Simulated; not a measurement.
## Magnetic state of GdCl3 from several starts

Aim: find out whether GdCl3 carries moments, and which collinear order costs least.

Main program and level: unnamed code; PBE with U = 6 eV on Gd f; plane-wave spin-polarised DFT, collinear, PAW, self-consistent single point; PAW set soft_1.

## (1) Set-up

Symmetry: P6_3/m, No. 176, hexagonal system. Conventional cell: a = 7.363 Å, b = 7.363 Å, c = 4.105 Å, α = 90.00°, β = 90.00°, γ = 120.00°. Gd has 9 Cl at 2.82 to 2.91 Å nearest. Cl has 3 Gd at 2.82 to 2.91 Å nearest. Farther neighbours and most contacts between anions are not listed.

## (2) Order 1, typed as ferro ++

A self-consistent run from these starting moments shows which magnetic state they lead to.

All moments start parallel, the simplest order.

input.yaml

```yaml
crystal:
  lattice:
    - [7.363, 0.0, 0.0]
    - [-3.6815, 6.3765450481, 0.0]
    - [0.0, 0.0, 4.105]
  atoms:
    - { symbol: Gd, position: [0.3333333333, 0.6666666667, 0.25], spin: 7.0 }
    - { symbol: Gd, position: [0.6666666667, 0.3333333333, 0.75], spin: 7.0 }
    - { symbol: Cl, position: [0.39, 0.3027, 0.25] }
    - { symbol: Cl, position: [0.0873, 0.39, 0.75] }
    - { symbol: Cl, position: [0.6973, 0.0873, 0.25] }
    - { symbol: Cl, position: [0.61, 0.6973, 0.75] }
    - { symbol: Cl, position: [0.9127, 0.61, 0.25] }
    - { symbol: Cl, position: [0.3027, 0.9127, 0.75] }
magnetization:
  spin_polarized: true
kpoints:
  mp_grid: { grid: [6, 6, 6] }
hamiltonian:
  xc: pbe
  hubbard:
    sites: [{ species: Gd, l: f, u_eff: 6.0 }]
    projectors: ortho-atomic
  pseudopotentials: { kind: paw, paw: { folder: soft_1 } }
scf:
  occupations: { method: fermi_dirac, width: 0.05 }
  lower_state_search: "off"
checkpoint:
  write: ground.run
  compress: false
  write_wavefunctions: false
  write_every: 100000
```

On the command line:

```
dft run input.yaml --threads 4 --pin off --max-ram 15360MiB --backend cpu --events-out ev --progress --plain --runs-dir out
```

The next run changes these lines of the input before it:

```diff
@@ -7,3 +7,3 @@
     - { symbol: Gd, position: [0.3333333333, 0.6666666667, 0.25], spin: 7.0 }
-    - { symbol: Gd, position: [0.6666666667, 0.3333333333, 0.75], spin: 7.0 }
+    - { symbol: Gd, position: [0.6666666667, 0.3333333333, 0.75], spin: -7.0 }
     - { symbol: Cl, position: [0.39, 0.3027, 0.25] }
```

Q: Predict the largest site moment in that state.

The site moments add up to 13.83 μB, near the cell's 14.00 μB; the rest lies between the atoms. Of the runs that finished, the ferromagnetic state from the start «ferro ++» lies lowest, with moments up to 6.99 μB, 0.78 meV a magnetic atom below the next, an antiferromagnetic state. The two lowest states lie so close that the mesh, the functional or spin–orbit coupling could swap them.

```
lowest state found                : ferromagnetic (started as ferro ++)
largest site moment in that state : 6.99 μB
net moment a cell in that state   : 14 μB
next state                        : antiferromagnetic, 0.783 meV a magnetic atom higher
```

The moments on Gd change by no more than 1 % between the orders, so they keep their size.

Measured cost of this study's runs, whether or not they are used above (SCF, PBE+U, spin-polarised, GdCl3, 8 atoms, k-mesh 6×6×6, cutoff 420 eV): 2 runs, 22 to 38 s each, on 4 threads of Arm Neoverse V1, shared host.

[Logs and program files are shortened in this print: banners, set-up blocks, solver, clock and traceback lines can be left out without a mark of their own.]

[Logs are printed without paths, hosts, clocks, repeated set-up lines and the standing remarks that a program may print on its own settings, such as how far it seeks lower states.]

[Hosts, paths, dates, database ids (printed as entryN), source tags and the programs' standing remarks are cut or masked in the printed files.]

[Where a cell is said to come from a database of computed structures, the database is the Materials Project.]
